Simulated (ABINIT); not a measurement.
An input for ABINIT 10.8.3 (RbH (Fm-3m)):

```
acell 3*1.0 Angstrom
rprim 
  0.000000000000 3.018500000000 3.018500000000
  3.018500000000 0.000000000000 3.018500000000
  3.018500000000 3.018500000000 0.000000000000
ntypat 2
znucl 37 1
natom 2
typat 1 2
xred 
  0.000000000000 0.000000000000 0.000000000000
  0.500000000000 0.500000000000 0.500000000000
pp_dirpath "pseudos"
pseudos "Rb.upf, H.upf"
ecut 31
ngkpt 4 4 4
nshiftk 1
shiftk 0 0 0
kptopt 1
chksymbreak 0
istwfk *1
occopt 1
irdwfk 1
optdriver 4
nband 55
gwcalctyp 10
ecutsigx 31
symsigma 1
nkptgw 8
kptgw 
  0.0000000000 0.0000000000 0.0000000000
  0.2500000000 0.0000000000 0.0000000000
  0.5000000000 0.0000000000 0.0000000000
  0.2500000000 0.2500000000 0.0000000000
  0.5000000000 0.2500000000 0.0000000000
  -0.2500000000 0.2500000000 0.0000000000
  0.5000000000 0.5000000000 0.0000000000
  -0.2500000000 0.5000000000 0.2500000000
bdgw 
  1 11
  1 11
  1 11
  1 11
  1 11
  1 11
  1 11
  1 11
ecuteps 3.9
irdscr 1
ppmodel 1
irdqps 1
indata_prefix "in"
outdata_prefix "out"
tmpdata_prefix "tmp"
```

The database entry behind the starting cell differs from later determinations by our own check (0.1 to 0.3 % short, probably kX units), so it need not match the best structure at ambient conditions.

```sh
OMP_NUM_THREADS=1 mpirun -n 4 abinit run.abi > log
```

**Question.** How long will it take on 4 MPI ranks of Arm Neoverse V1, shared host, and how much memory?

It took 32 s; on shared hardware allow 16 s to 65 s. Peak host memory was 1.1 GiB.

[Paths, hosts, dates, memory and timing lines, banners, echoed tables and standing remarks are left out of the program output.]

[Logs are printed without paths, hosts, clocks, repeated set-up lines and the standing remarks that a program may print on its own settings, such as how far it seeks lower states.]

[Runs of the session that timed out or met a known fault of the program may be left out.]

[Hosts, paths, dates, database ids (printed as entryN), source tags and the programs' standing remarks are cut or masked in the printed files.]

[G0W0 gaps are taken among the corrected bands and points alone; a level outside them can change the order at an edge.]

[Where the unnamed code stands beside ABINIT at settings called matched, ABINIT's density can come from a denser mesh and the files from another edition; pairs whose starting gaps differed by over 0.03 eV were left out, so agreement reads better than it is.]
